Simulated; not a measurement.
**Second-order optical response of AgI (Iodargyrite)**

Aim: the second-order susceptibility of AgI (Iodargyrite), which has no centre of inversion. The cell comes from an older database entry, whose edges can differ from later determinations, mostly by under a per cent.

Method: DFT, PBE, plane-wave PAW, default files, scalar-relativistic, independent-particle optical response without local fields.

The database entry behind the starting cell is an old determination (1935), so it need not match the best structure at ambient conditions.

**1. Set-up**

Symmetry: P6_3mc, No. 186, hexagonal system. The conventional cell has a = 4.590 Å, b = 4.590 Å, c = 7.520 Å, α = 90.00°, β = 90.00°, γ = 120.00°. Nearest to I lie 4 Ag at 2.78 to 2.82 Å. Nearest to Ag lie 4 I at 2.78 to 2.82 Å. Farther neighbours and most contacts between anions are not listed.

**2. Ground state and bands**

First the ground state: is it a metal or has it a gap?

This step: DFT, PBE, plane-wave PAW, default files, scalar-relativistic, ground state.

The input, input.yaml:

```yaml
crystal:
  lattice:
    - [4.59, 0.0, 0.0]
    - [-2.295, 3.9750566034, 0.0]
    - [0.0, 0.0, 7.52]
  atoms:
    - { symbol: I, position: [0.3333333333, 0.6666666667, 0.5] }
    - { symbol: I, position: [0.6666666667, 0.3333333333, 0.0] }
    - { symbol: Ag, position: [0.3333333333, 0.6666666667, 0.13] }
    - { symbol: Ag, position: [0.6666666667, 0.3333333333, 0.63] }
kpoints:
  mp_grid: { grid: [6, 6, 3] }
  band_path:
    path:
      - [[0.0, 0.0, 0.0], [0.5, 0.0, 0.0], [0.33333333, 0.33333333, 0.0], [0.0, 0.0, 0.0], [0.0, 0.0, 0.5], [0.5, 0.0, 0.5], [0.33333333, 0.33333333, 0.5], [0.0, 0.0, 0.5]]
      - [[0.5, 0.0, 0.5], [0.5, 0.0, 0.0]]
      - [[0.33333333, 0.33333333, 0.0], [0.33333333, 0.33333333, 0.5]]
    npoints: 6
scf:
  occupations: { method: fermi_dirac, width: 0.05 }
  n_extra_bands: 8
hamiltonian:
  xc: pbe
  pseudopotentials: { kind: paw }
output:
  forces: true
  stress: true
  populations: true
  write_bands: true
  write_density: true
  write_potential: true
  elf: true
  volumetric_format: npy
```

The run is started by

```console
$ dft run input.yaml --threads 4 --pin off --max-ram 8192MiB --backend cpu --events-out ev --progress --plain --runs-dir out
```

Numbers of over 12 decimals in the logs are rounded to 6 here.

The log of the run:

```text
[...]
Crystal: 4 atoms, lattice volume = 137.206 Å³
Basis set: ecut = 420 eV, 2731 PW (Γ), exchange–correlation on 64×64×108 points (8 copies of the dense FFT grid, shifted against one another)
Bands: 44, of which v1, the nominal top of the filled ones, is band 36 counted from 1 (35 counted from 0)
[...]
Space group: P63mc (ITA 186), of the structure as read, at distance tolerance 5.2e-5 Å
k-points: 14 of 108 (time reversal used)
[...]
preconditioner: auto → Resta (q_TF=auto, 2.450 Å⁻¹)  ε∞=4.9  [insulator: Δε(μ)=1.371 eV  Ē_g=9.638 eV  σ=0.050 eV  W_gap=1.00  n_scr=34 (ndim 8)  ℏωp=19.0 eV  f_vac=0.219  D(μ)=0.00/eV (n_scr^D=0)  ε∞_Penn≈4.9]
[...]
SCF 1 converged in 7 iterations: F = -30207.962303 eV  dr2 = 5.12e-8
[...]
SCF converged after 7 iterations
Free energy (F): -30207.962303 eV
[...]
Fermi energy:    7.487984 eV
[...]
```

Wall time 4.8 s (4 threads of Intel Xeon Platinum 8488C (Sapphire Rapids), shared host); peak memory 0.63 GiB.

This step gave:

* free energy: -30207.9623 eV
* Fermi energy: 7.488 eV
* gap by band count: 1.376 eV
* electrons: 72
* symmetry operations: 12
* pressure: 1.830 GPa
* volume: 137.2 Å³
* gap on the path: 1.376 eV
* least direct gap on the path: 1.376 eV

There is a gap, 1.38 eV on the path. The cell is left with a pressure of 1.8 GPa and forces up to 0.08 eV/Å, as it stands unrelaxed at this level.

**3. Spectrum**

With the density converged, the vertical transitions are summed over the zone.

This step: DFT, PBE, plane-wave PAW, default files, scalar-relativistic, independent-particle optical response without local fields.

input.yaml, the sections that differ from step 2:

```yaml
kpoints:
  mp_grid: { grid: [6, 6, 3] }
scf:
  occupations: { method: fixed }
output:
  optics:
    e_range: [0, 22]
    de: 0.05
    sigma: 0.15
    nscf_kmesh: { grid: [9, 9, 4] }
    bands: { spectra_wanted_up_to: 22 }
# crystal, hamiltonian: as in step 2
```

The log of the run:

```text
[...]
Crystal: 4 atoms, lattice volume = 137.206 Å³
Basis set: ecut = 420 eV, 2731 PW (Γ)
Bands: 44, of which v1, the nominal top of the filled ones, is band 36 counted from 1 (35 counted from 0)
Symmetry: 12 space group operations
[...]
k-points: 14 of 108 (time reversal used)
[...]
SCF iter   1: F=—  HF=-30207.961436 eV  |F-HF|=—  |Δ(HF+E_count)|=         —  Δρ=9.40e-4  dr2=2.10e-3  ethr=1.77e-3  ⟨swp⟩=5.1  Hψ=2070  notcnv=0  defer=80
[...]
SCF iter  11: F=-30207.962313 eV  HF=-30207.962313 eV  |F-HF|=1.46e-11  |Δ(HF+E_count)|=  4.73e-11  Δρ=5.88e-8  dr2=4.92e-12  ethr=1.00e-12  ⟨swp⟩=12.6  Hψ=2895  notcnv=0
SCF 1 converged in 11 iterations: F = -30207.962313 eV  dr2 = 4.92e-12
[...]
NSCF: frozen V_eff on 36 k-points
[...]
output.optics: what the bands over the 107 summed would add to eps1, eps2 and the energy-loss function is held between a lower and an upper bound (7 Lanczos steps). eps1, eps2 and their loss function (loss_summed_bands) are given on every row as the summed bands alone make them. Along an axis, on a row where the two bounds hold the loss function to about 1 % of the greater of itself and 0.5 % of |1/eps|, its cell (loss_completed) is given, with the completed eps1 and eps2 that it is formed of (a cell that is left empty reads nan in the table and null in the record). The two bounds hold it so along every axis on all 441 rows up to 22.000 eV. [rest of the remark cut]
SCF converged after 11 iterations
Free energy (F): -30207.962313 eV
[...]
Internal energy: -30207.962313 eV  (E = F + TS)
E sigma→0 (E₀):  -30207.962313 eV
Fermi energy:    6.773353 eV
[...]
--- Band table (eV; the first three rows and the last of 14) ---
  k-point 0: bands = [... 32 lower, 6.0271, 6.7389, 6.7734, 6.7734, 8.1490, 9.4685, 12.5603, 12.5603, ... 4 higher]
  k-point 1: bands = [... 32 lower, 6.2051, 6.2051, 6.5773, 6.5773, 9.1032, 9.5292, 12.2681, 12.6924, ... 4 higher]
  k-point 2: bands = [... 32 lower, 5.7576, 5.9751, 6.5604, 6.6127, 9.0176, 10.1479, 11.9580, 12.8308, ... 4 higher]
  k-point 13: bands = [... 32 lower, 4.5645, 5.1883, 5.5466, 5.5466, 10.8651, 10.8651, 11.7752, 12.8281, ... 4 higher]
```

Run time: 86 s. Hardware: 4 threads; peak memory 1.9 GiB; 5.7 min of CPU time.

The column dr2 measures how far the density is from self-consistency, as an energy; F and HF (Harris–Foulkes) agree once it is small.

This step gave:

- electronic dielectric constant ε∞, mean over x, y and z (by symmetry where fewer were run): 5.654
- absorption onset, first axis (α over 10⁴ cm⁻¹, or the direct gap if that lies higher): 1.418 eV
- main peak of Im epsilon, first axis: 6.071 eV
- photocurrent from vertical transitions in a film 500 nm thick on a perfect mirror (two passes), AM1.5G, no front reflection, all carriers collected: 31.26 mA/cm²
- least direct gap on the mesh: 1.376 eV
- bands summed: 107
- spectra valid up to: 31.96 eV
- program's estimate of the k-sum error in Im epsilon: 0.03 %
- electrons in the f-sum: 45.80

The Im ε has structure finer than the step of the table below, so its rows give means over 0.5 eV, whole bins alone (the curve runs from 0 to 22 eV). Peaks (eV: height): E ∥ x or y 6.05: 9.19; E ∥ z 4.20: 6.40, 6.10: 9.40, 7.10: 8.21.

Im ε against photon energy; means over each step:

```
photon energy (eV)  E ∥ x or y    E ∥ z
               0.5           0        0
               1.0     0.00481  0.00256
               1.5       0.521    0.510
               2.0        1.03     1.15
               2.5        1.20     1.37
               3.0        1.53     1.65
               3.5        2.77     2.31
               4.0        4.26     4.97
               4.5        4.31     5.72
               5.0        4.29     4.46
               5.5        4.97     4.54
               6.0        8.15     8.31
               6.5        7.39     6.84
               7.0        7.79     7.71
               7.5        6.41     6.63
               8.0        4.46     4.35
               8.5        2.58     2.75
               9.0        2.89     3.17
               9.5        2.16     2.41
              10.0        1.87     1.71
              10.5        1.68     1.58
              11.0        1.40     1.20
              11.5        1.25     1.13
              12.0       0.994     1.00
              12.5       0.963    0.932
              13.0       0.957    0.916
              13.5       0.842    0.829
              14.0       0.906    0.971
              14.5       0.953     1.06
              15.0        1.06     1.11
              15.5       0.934    0.881
              16.0       0.908    0.866
              16.5       0.810    0.754
              17.0       0.708    0.651
              17.5       0.613    0.619
              18.0       0.545    0.555
              18.5       0.559    0.579
              19.0       0.581    0.580
              19.5       0.559    0.497
              20.0       0.538    0.485
              20.5       0.457    0.444
              21.0       0.403    0.385
              21.5       0.353    0.368
```

**4. Second-order susceptibility**

Perturbation theory gives the static χ(2) as a third derivative of the energy, with local fields and without empty bands; it vanishes with a centre of inversion.

This step: DFT, PBE, plane-wave PAW, default files, scalar-relativistic, static second-order response by perturbation theory.

input.yaml: that of step 3 with these lines changed.

```diff
@@ -17,8 +17,3 @@
   pseudopotentials: { kind: paw }
-output:
-  optics:
-    e_range: [0, 22]
-    de: 0.05
-    sigma: 0.15
-    nscf_kmesh: { grid: [9, 9, 4] }
-    bands: { spectra_wanted_up_to: 22 }
+dielectric:
+  raman: true
```

The log of the run:

```text
[...]
Crystal: 4 atoms, lattice volume = 137.206 Å³
Basis set: ecut = 420 eV, 2731 PW (Γ), exchange–correlation on 64×64×108 points (8 copies of the dense FFT grid, shifted against one another)
Bands: 44, of which v1, the nominal top of the filled ones, is band 36 counted from 1 (35 counted from 0)
[...]
k-points: 34 of 108 (irreducible under 2 space group operations, time reversal used)
[...]
SCF 1 converged in 10 iterations: F = -30207.962303 eV  dr2 = 2.15e-11
[...]
DFPT response loops at Γ: preconditioner auto → none (the input reference at scf.mixing.eps_inf says where Resta's filter doesn't serve); β = 0.50; Broyden in place of MSR1
[...]
Bands: 37, of which v1, the nominal top of the filled ones, is band 36 counted from 1 (35 counted from 0)
k-points: 90
[...]
SCF 1 converged in 8 iterations: F = -30207.908735 eV  dr2 = 1.20e-11
[...]
SCF converged after 10 iterations
Free energy (F): -30207.962303 eV
[...]
Fermi energy:    6.773354 eV
[...]
ε∞ (high-frequency dielectric tensor):
[...]
solved inside a basis spanned on kpoints, on 10×10×6 k-points transformed towards the longest dipole: ε∞ is read to err by 2.1e-2, Z* by 2.2e-2 e (field_mesh: kpoints solves on kpoints); Z* is corrected for what the basis lacks
[...]
```

It took 7.5 min on 4 threads; peak memory 2.6 GiB; 28 min of CPU time.

Read-outs, printed or worked out from the files:

* largest chi(2) component at low energy: 5.832 pm/V

Static second-order susceptibility; symmetry ties some of these components together. Chi2, by row:

```
component  χ(2) (pm/V)  d (pm/V)
      xxz        -5.83     -2.92
      yyz        -5.83     -2.92
      zzz         4.74      2.37
```

**5. What came out**

- gap on the path: 1.38 eV
- least direct gap on the path: 1.38 eV
- electronic dielectric constant ε∞, mean over x, y and z (by symmetry where fewer were run) (independent particles): 5.65
- absorption onset, first axis (α over 10⁴ cm⁻¹, or the direct gap if that lies higher): 1.42 eV
- main peak of Im epsilon, first axis: 6.07 eV
- photocurrent from vertical transitions in a film 500 nm thick on a perfect mirror (two passes), AM1.5G, no front reflection, all carriers collected: 31.3 mA/cm²
- largest chi(2) component at low energy (second-order susceptibility): 5.83 pm/V

In words: The largest component at low energy is 5.83 pm/V. In the base spectrum excitons and phonon-assisted transitions are missing, and so are local fields; PBE gaps are as a rule too small, which pulls the onset down and ε∞ up. In the base run ε includes the program's bounded estimate of what the bands above those summed add. Spin-orbit coupling is left out although heavy atoms are present.

[Logs are printed without paths, hosts, clocks, repeated set-up lines and the standing remarks that a program may print on its own settings, such as how far it seeks lower states.]

[Hosts, paths, dates, database ids (printed as entryN), source tags and the programs' standing remarks are cut or masked in the printed files.]
